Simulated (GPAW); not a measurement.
**ZnS: what the settings do to the optical spectrum**

How far do the settings move the optical read-outs of ZnS? The cell comes from an older database entry, whose edges can differ from later determinations, mostly by under a per cent.

Method: DFT, PBE, plane-wave PAW (GPAW data sets), scalar-relativistic, RPA, optical limit, in GPAW 26.7.0.

This is a report of a sequence of runs, with most program output left out.

The database entry behind the starting cell differs from later determinations by our own check (about 0.1 % short), so it need not match the best structure at ambient conditions.

## 1. The structure

The structure is cubic, space group F-43m (No. 216). The conventional cell has a = 5.404 Å, b = 5.404 Å, c = 5.404 Å, α = 90.00°, β = 90.00°, γ = 90.00°. Nearest to Zn lie 4 S at 2.34 Å. S has 4 Zn at 2.34 Å nearest. Farther neighbours and most contacts between anions are not listed.

Structure file:

```cif
data_structure
_symmetry_space_group_name_H-M 'F-43m'
_symmetry_Int_Tables_number 216
_cell_length_a 5.4040
_cell_length_b 5.4040
_cell_length_c 5.4040
_cell_angle_alpha 90.000
_cell_angle_beta 90.000
_cell_angle_gamma 90.000
_cell_volume 157.81
loop_
_atom_site_label
_atom_site_type_symbol
_atom_site_symmetry_multiplicity
_atom_site_Wyckoff_symbol
_atom_site_fract_x
_atom_site_fract_y
_atom_site_fract_z
_atom_site_occupancy
Zn1 Zn 4 c 0.25000 0.25000 0.25000 1
S1 S 4 a 0.00000 0.00000 0.00000 1
```

## 2. Ground state

First the ground state: is it a metal or has it a gap?

This step: DFT, PBE, plane-wave PAW (GPAW data sets), scalar-relativistic, ground state (GPAW 26.7.0).

gs.py reads:

```python
from ase import Atoms
from ase.dft.bandgap import bandgap
from gpaw import GPAW, PW, FermiDirac

atoms = Atoms(['Zn', 'S'],
              cell=[[0.000000000000, 2.702000000000, 2.702000000000],
                    [2.702000000000, 0.000000000000, 2.702000000000],
                    [2.702000000000, 2.702000000000, 0.000000000000]],
              scaled_positions=[[0.750000000000, 0.750000000000, 0.750000000000],
                                [0.000000000000, 0.000000000000, 0.000000000000]],
              pbc=[True, True, True])
atoms.calc = GPAW(mode=PW(550), xc='PBE', kpts={'size': (8, 8, 8), 'gamma': True},
                  occupations=FermiDirac(0.05), maxiter=150, txt='gs.txt')
print('energy (eV)', atoms.get_potential_energy())
print('Fermi level (eV)', atoms.calc.get_fermi_level())
print('valence electrons', atoms.calc.get_number_of_electrons())
print('gap (eV)', bandgap(atoms.calc, output=None)[0])
print('direct gap (eV)', bandgap(atoms.calc, direct=True, output=None)[0])
atoms.calc.write('gs.gpw')
```

On the command line:

```
> OMP_NUM_THREADS=1 python gs.py
```

Elapsed: 10 s, on 1 thread of Arm Neoverse V1, shared host; peak memory 0.14 GiB.

This step gave:

* energy: -6.921 eV
* Fermi energy: 4.697 eV
* gap on the k-mesh: 2.105 eV
* direct gap on the mesh: 2.105 eV
* electrons: 18

There is a gap, 2.10 eV on this mesh (points off the mesh can give less), so no carriers' term is needed.

## 3. Bands for the response

At the fixed density, many empty bands are solved on the mesh of the response, since the spectrum sums over them.

This step: DFT, PBE, plane-wave PAW (GPAW data sets), scalar-relativistic, bands at fixed density (GPAW 26.7.0).

nscf.py reads:

```python
from ase.dft.bandgap import bandgap
from gpaw import GPAW, FermiDirac

calc = GPAW('gs.gpw').fixed_density(kpts={'size': (13, 13, 13), 'gamma': True}, nbands=39, convergence={'bands': 33},
                                    occupations=FermiDirac(0.001), txt='nscf.txt')
print('gap (eV)', bandgap(calc, output=None)[0])
print('direct gap (eV)', bandgap(calc, direct=True, output=None)[0])
print('top band over the Fermi level (eV)', min(calc.get_eigenvalues(kpt=k)[32] for k in range(len(calc.get_ibz_k_points()))) - calc.get_fermi_level())
calc.write('full.gpw', mode='all')
```

On the command line:

```
> OMP_NUM_THREADS=1 python nscf.py
```

It took 3.2 min on 1 thread; peak memory 0.22 GiB.

## 4. Dielectric function, RPA

Local fields let the induced charge screen the field inside the cell, which as a rule lowers ε, most along directions where the density is uneven.

This step: DFT, PBE, plane-wave PAW (GPAW data sets), scalar-relativistic, RPA, optical limit (GPAW 26.7.0).

df.py reads:

```python
from gpaw.response.df import DielectricFunction

df = DielectricFunction('full.gpw', frequencies={'type': 'nonlinear', 'domega0': 0.03, 'omega2': 8},
                        ecut=70,
                        eta=0.12,
                        nbands=33,
                        txt='df.txt')
for direction in ['x']:
    df.get_dielectric_function(xc='RPA', direction=direction, filename=f'df_{direction}.csv')
```

On the command line:

```
> OMP_NUM_THREADS=1 python df.py
```

Elapsed: 13 s, on 1 thread; peak memory 0.3 GiB.

This step gave:

* electronic dielectric constant ε∞, mean over x, y and z (by symmetry where fewer were run): 5.576
* main peak of Im epsilon, first axis: 5.936 eV

Values under the direct gap are tails of Lorentzian lines. Table of Im ε, E ∥ x by photon energy; read off at these points:

```tsv
photon energy (eV)	Im ε, E ∥ x
0.000	0
0.250	0.00979
0.500	0.0201
0.750	0.0315
1.000	0.0451
1.250	0.0624
1.500	0.0880
1.750	0.138
2.000	0.339
2.250	0.416
2.500	1.03
2.750	1.05
3.000	1.30
3.250	1.49
3.500	2.18
3.750	2.39
4.000	3.06
4.250	4.85
4.500	5.69
4.607	6.38
4.750	5.36
5.000	4.82
5.250	5.35
5.500	5.30
5.750	8.84
5.918	12.3
6.000	11.7
6.250	10.2
6.334	10.9
6.500	8.07
6.750	5.36
7.000	4.75
7.250	5.04
7.500	6.06
7.612	6.27
7.750	6.12
8.000	5.65
8.250	4.90
8.500	5.07
8.750	4.07
9.000	3.66
9.250	3.60
9.500	2.95
9.750	2.63
10.000	2.37
10.250	2.25
10.500	2.39
10.750	2.40
11.000	2.13
11.250	2.09
11.500	1.77
11.750	1.62
12.000	1.53
12.250	1.57
12.500	1.65
12.750	1.40
13.000	1.31
13.250	1.28
13.500	1.18
13.750	1.04
```

The most distinct maxima of the Im ε, E ∥ x lie at 4.61, 5.92 and 7.61 eV, the highest at 5.92 eV. 

## 5. Scissors of 0.25 eV

A scissors shift moves all empty bands up rigidly, as a cheap stand-in for the quasiparticle correction.

df.py, as its differences from that of step 4:

```diff
@@ -6,2 +6,3 @@
                         nbands=33,
+                        eshift=0.25,
                         txt='df.txt')
```

On the command line:

```
> OMP_NUM_THREADS=1 python df.py
```

Elapsed: 13 s, on 1 thread; peak memory 0.3 GiB.

Numbers from this step:

| Quantity | Value |
| --- | --- |
| electronic dielectric constant ε∞, mean over x, y and z (by symmetry where fewer were run) | 5.394 |
| main peak of Im epsilon, first axis | 6.187 eV |

The runs together. The Im ε by photon energy; read off at these points:

```tsv
photon energy (eV)	base run	scissors of 0.25 eV
0.00	0	0
0.50	0.0201	0.0168
1.00	0.0451	0.0369
1.50	0.0880	0.0666
2.00	0.339	0.141
2.50	1.03	0.418
3.00	1.30	1.06
3.50	2.18	1.50
4.00	3.06	2.41
4.50	5.69	4.85
4.61	6.38	4.66
5.00	4.82	5.39
5.50	5.30	5.36
5.92	12.3	6.92
6.00	11.7	8.84
6.18	9.49	12.4
6.33	10.8	10.2
6.50	8.07	10.2
7.00	4.75	5.38
7.50	6.06	5.04
7.61	6.27	6.00
8.00	5.65	6.13
8.50	5.07	4.92
9.00	3.66	4.09
9.50	2.95	3.61
10.00	2.37	2.65
10.50	2.39	2.25
11.00	2.13	2.42
11.50	1.77	2.10
12.00	1.53	1.63
12.50	1.65	1.58
13.00	1.31	1.40
13.50	1.18	1.28
```

ε∞ goes from 5.58 to 5.39 and the main peak goes from 5.94 to 6.19 eV, at about the same cost with the bands' step included (this step alone took 13 s, against 13 s).

## 6. Scissors of 0.5 eV

The gap is opened by hand; the transitions move up and the static response falls.

df.py, as its differences from that of step 5:

```diff
@@ -6,3 +6,3 @@
                         nbands=33,
-                        eshift=0.25,
+                        eshift=0.5,
                         txt='df.txt')
```

On the command line:

```
> OMP_NUM_THREADS=1 python df.py
```

Wall time 12 s (1 thread); peak memory 0.3 GiB.

Read-outs, printed or worked out from the files:

| Item | Value |
| --- | --- |
| electronic dielectric constant ε∞, mean over x, y and z (by symmetry where fewer were run) | 5.229 |
| main peak of Im epsilon, first axis | 6.440 eV |

The runs together. Table of Im ε by photon energy; read off at these points:

```tsv
photon energy (eV)	base run	scissors of 0.5 eV
0.000	0	0
0.250	0.00979	0.00704
0.500	0.0201	0.0143
0.750	0.0315	0.0222
1.000	0.0451	0.0309
1.250	0.0624	0.0410
1.500	0.0880	0.0535
1.750	0.138	0.0700
2.000	0.339	0.0947
2.250	0.416	0.144
2.500	1.03	0.345
2.750	1.05	0.423
3.000	1.30	1.04
3.250	1.49	1.06
3.500	2.18	1.30
3.750	2.39	1.50
4.000	3.06	2.17
4.250	4.85	2.41
4.500	5.69	3.08
4.607	6.38	4.75
4.750	5.36	4.87
5.000	4.82	5.70
5.250	5.35	5.40
5.500	5.30	4.84
5.750	8.84	5.36
5.918	12.3	5.65
6.000	11.7	5.32
6.250	10.2	8.86
6.334	10.9	10.9
6.441	9.22	12.4
6.500	8.07	11.8
6.750	5.36	10.2
7.000	4.75	8.13
7.250	5.04	5.37
7.500	6.06	4.75
7.612	6.27	4.57
7.750	6.12	5.05
8.000	5.65	6.11
8.250	4.90	6.14
8.500	5.07	5.67
8.750	4.07	4.93
9.000	3.66	5.09
9.250	3.60	4.11
9.500	2.95	3.68
9.750	2.63	3.64
10.000	2.37	2.97
10.250	2.25	2.66
10.500	2.39	2.38
10.750	2.40	2.26
11.000	2.13	2.40
11.250	2.09	2.42
11.500	1.77	2.15
11.750	1.62	2.10
12.000	1.53	1.78
12.250	1.57	1.63
12.500	1.65	1.54
12.750	1.40	1.58
13.000	1.31	1.67
13.250	1.28	1.41
13.500	1.18	1.32
13.750	1.04	1.29
```

ε∞ goes from 5.58 to 5.23 and the main peak goes from 5.94 to 6.44 eV, at about the same cost with the bands' step included (this step alone took 12 s, against 13 s).

The most distinct maxima of the Im ε (base run) lie at 4.61, 5.92 and 7.61 eV, the highest at 5.92 eV. 

## 7. Scissors of 0.75 eV

df.py, as its differences from that of step 6:

```diff
@@ -6,3 +6,3 @@
                         nbands=33,
-                        eshift=0.5,
+                        eshift=0.75,
                         txt='df.txt')
```

On the command line:

```
> OMP_NUM_THREADS=1 python df.py
```

It took 12 s on 1 thread; peak memory 0.3 GiB.

This step gave:

| Property | Result |
| --- | --- |
| electronic dielectric constant ε∞, mean over x, y and z (by symmetry where fewer were run) | 5.077 |
| main peak of Im epsilon, first axis | 6.689 eV |

The runs together. The Im ε by photon energy; read off at these points:

```tsv
photon energy (eV)	base run	scissors of 0.75 eV
0.00	0	0
0.50	0.0201	0.0124
1.00	0.0451	0.0263
1.50	0.0880	0.0444
2.00	0.339	0.0727
2.50	1.03	0.146
3.00	1.30	0.425
3.50	2.18	1.06
4.00	3.06	1.50
4.50	5.69	2.40
4.61	6.38	2.39
5.00	4.82	4.87
5.50	5.30	5.40
5.92	12.3	5.19
6.00	11.7	5.37
6.33	10.8	5.54
6.50	8.07	8.90
6.71	5.64	12.3
7.00	4.75	10.2
7.50	6.06	5.39
7.61	6.27	4.82
8.00	5.65	5.06
8.50	5.07	6.15
9.00	3.66	4.93
9.50	2.95	4.12
10.00	2.37	3.64
10.50	2.39	2.66
11.00	2.13	2.27
11.50	1.77	2.42
12.00	1.53	2.10
12.50	1.65	1.64
13.00	1.31	1.59
13.50	1.18	1.42
```

ε∞ goes from 5.58 to 5.08 and the main peak goes from 5.94 to 6.69 eV, at about the same cost with the bands' step included (this step alone took 12 s, against 13 s).

The most distinct maxima of the Im ε (base run) lie at 4.61, 5.92 and 7.61 eV, the highest at 5.92 eV. 

## 8. Scissors of 1 eV

df.py, as its differences from that of step 7:

```diff
@@ -6,3 +6,3 @@
                         nbands=33,
-                        eshift=0.75,
+                        eshift=1,
                         txt='df.txt')
```

On the command line:

```
> OMP_NUM_THREADS=1 python df.py
```

Run time: 12 s. Hardware: 1 thread; peak memory 0.3 GiB.

This step gave:

| Item | Value |
| --- | --- |
| electronic dielectric constant ε∞, mean over x, y and z (by symmetry where fewer were run) | 4.938 |
| main peak of Im epsilon, first axis | 6.938 eV |

The runs together. The Im ε by photon energy; read off at these points:

```tsv
photon energy (eV)	base run	scissors of 1 eV
0.00	0	0
0.50	0.0201	0.0108
1.00	0.0451	0.0227
1.50	0.0880	0.0376
2.00	0.339	0.0590
2.50	1.03	0.0993
3.00	1.30	0.349
3.50	2.18	1.04
4.00	3.06	1.30
4.50	5.69	2.18
4.61	6.38	2.33
5.00	4.82	3.09
5.50	5.30	5.71
5.92	12.3	5.08
6.00	11.7	4.85
6.33	10.8	5.69
6.50	8.07	5.33
6.93	4.79	12.4
7.00	4.75	11.8
7.50	6.06	8.12
7.61	6.27	6.63
8.00	5.65	4.74
8.50	5.07	6.11
9.00	3.66	5.68
9.50	2.95	5.12
10.00	2.37	3.70
10.50	2.39	2.99
11.00	2.13	2.39
11.50	1.77	2.42
12.00	1.53	2.16
12.50	1.65	1.80
13.00	1.31	1.55
13.50	1.18	1.67
```

ε∞ goes from 5.58 to 4.94 and the main peak goes from 5.94 to 6.94 eV, at about the same cost with the bands' step included (this step alone took 12 s, against 13 s).

The most distinct maxima of the Im ε (base run) lie at 4.61, 5.92 and 7.61 eV, the highest at 5.92 eV. 

## 9. Scissors of 1.5 eV

df.py, as its differences from that of step 8:

```diff
@@ -6,3 +6,3 @@
                         nbands=33,
-                        eshift=1,
+                        eshift=1.5,
                         txt='df.txt')
```

On the command line:

```
> OMP_NUM_THREADS=1 python df.py
```

Elapsed: 12 s, on 1 thread; peak memory 0.3 GiB.

Numbers from this step:

```
electronic dielectric constant ε∞, mean over x, y and z (by symmetry where fewer were run) : 4.688
main peak of Im epsilon, first axis                                                        : 7.440 eV
```

The runs together. The Im ε by photon energy; read off at these points:

```tsv
photon energy (eV)	base run	scissors of 1.5 eV
0.00	0	0
0.50	0.0201	0.00837
1.00	0.0451	0.0175
1.50	0.0880	0.0282
2.00	0.339	0.0421
2.50	1.03	0.0628
3.00	1.30	0.103
3.50	2.18	0.352
4.00	3.06	1.04
4.50	5.69	1.31
4.61	6.38	1.39
5.00	4.82	2.17
5.50	5.30	3.09
5.92	12.3	5.04
6.00	11.7	5.73
6.33	10.8	5.11
6.50	8.07	4.84
7.00	4.75	5.35
7.44	6.18	12.4
7.50	6.06	11.8
7.61	6.27	9.79
8.00	5.65	8.16
8.50	5.07	4.74
9.00	3.66	6.14
9.50	2.95	5.71
10.00	2.37	5.12
10.50	2.39	3.71
11.00	2.13	3.00
11.50	1.77	2.41
12.00	1.53	2.42
12.50	1.65	2.17
13.00	1.31	1.81
13.50	1.18	1.56
```

ε∞ goes from 5.58 to 4.69 and the main peak goes from 5.94 to 7.44 eV, at about the same cost with the bands' step included (this step alone took 12 s, against 13 s).

The most distinct maxima of the Im ε (base run) lie at 4.61, 5.92 and 7.61 eV, the highest at 5.92 eV. 

## 10. The ladder

Times include the step that made the bands; memory is that of the last step alone.

Times are for 1 thread of Arm Neoverse V1, shared host. Results by setting:

```tsv
no.	run	electronic dielectric constant ε∞, mean over x, y and z (by symmetry where fewer were run)	main peak of Im epsilon, first axis (eV)	time	memory (GiB)
1	dielectric function, RPA	5.576	5.936	3.4 min	0.3
2	scissors of 0.25 eV	5.394	6.187	3.4 min	0.3
3	scissors of 0.5 eV	5.229	6.440	3.4 min	0.3
4	scissors of 0.75 eV	5.077	6.689	3.4 min	0.3
5	scissors of 1 eV	4.938	6.938	3.4 min	0.3
6	scissors of 1.5 eV	4.688	7.440	3.4 min	0.3
```

## 11. What came out

| Item | Value |
| --- | --- |
| electronic dielectric constant ε∞, mean over x, y and z (by symmetry where fewer were run) (RPA) | 5.58 |
| main peak of Im epsilon, first axis | 5.94 eV |

ε∞ moves most in “scissors of 1.5 eV” (-16 %), “scissors of 1 eV” (-11 %) and “scissors of 0.75 eV” (-9 %). On the mesh the gap is 2.10 eV and the least direct gap 2.10 eV. Across the runs of step 10 the electronic dielectric constant ε∞, mean over x, y and z (by symmetry where fewer were run) runs from 4.69 (scissors of 1.5 eV) to 5.58 (dielectric function, RPA). Excitons and phonon-assisted transitions are missing; PBE gaps are as a rule too small, which pulls the onset down and ε∞ up. The sum runs over mesh points, so small or evenly spaced maxima can still be ripples of the mesh. In this version of GPAW the matrix elements of the optical limit are incomplete, which can lower ε − 1 by up to a tenth where first-row anions or d states rule, and shift it by more in d metals.

[Machine, clock and banner lines and Python warnings are left out of the logs.]

[Logs are printed without paths, hosts, clocks, repeated set-up lines and the standing remarks that a program may print on its own settings, such as how far it seeks lower states.]

[Hosts, paths, dates, database ids (printed as entryN), source tags and the programs' standing remarks are cut or masked in the printed files.]
